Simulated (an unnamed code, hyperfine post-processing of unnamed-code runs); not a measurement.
# SrCrF4: working out a paramagnetic 19F shift

A spin-polarised calculation (DFT, PBEsol+U, plane-wave PAW, default files (PAW set soft_2), collinear spin, scalar-relativistic; the unnamed code) with all Cr moments parallel (S = 2 each) puts a spin density ρ↑ − ρ↓ of 0.1956 e/Å³, counted along the moments, at one F nucleus (bonded to 1 Cr at 2.04 Å). Take g = 2, spin-only moments and Θ = 0 K (a pure Curie law); γ/2π of 19F is 40.0776 MHz/T.

**Task.** Find the contact field, the hyperfine constant and the contact shift at 298 K and 400 K, supposing that the crystal is a paramagnet with these local moments at both.

1. A spin density ρ_s carries a moment density μB ρ_s, and the contact field is B_c = (2μ₀/3) μB ρ_s. For 1 e/Å³ that is 7.769 T, so B_c = 1.52 T.

2. With H = A S·I summed over the ions, A = γB_c/(2πS) = 40.0776 × 1.52 / 2 = 30.5 MHz.

3. In a field B0 the paramagnet reaches only a fraction of saturation, M/M_sat = g μB (S + 1) B0 / [3 k_B (T − Θ)]. At 298 K this is 4.5081e-03 per tesla, or 1.06 % at 2.35 T.

4. The shift is that fraction of B_c over B0, so B0 drops out: δ = 1.52 × 4.5081e-03 × 10⁶ = 6850 ppm at 298 K.

5. At 400 K it scales by (298 − Θ)/(400 − Θ) = 0.745, to 5110 ppm.

6. The sign says that the spin at the nucleus is parallel to the Cr moments. Over this level and the 1 other of the session's ladder with the same moment and an open gap (any hybrids aside), the field runs from 1.52 to 2.72 T. Orbital and pseudocontact parts are not included.

Cost of the run (unnamed code, SCF and fields at the nuclei, PBEsol+U, spin-polarised, SrCrF4, 12 atoms, k-mesh 5×5×5, cutoff 420 eV): 16 s of wall time on 4 threads of Arm Neoverse V2, shared host.

[Hosts, paths, dates, database ids (printed as entryN), source tags and the programs' standing remarks are cut or masked in the printed files.]
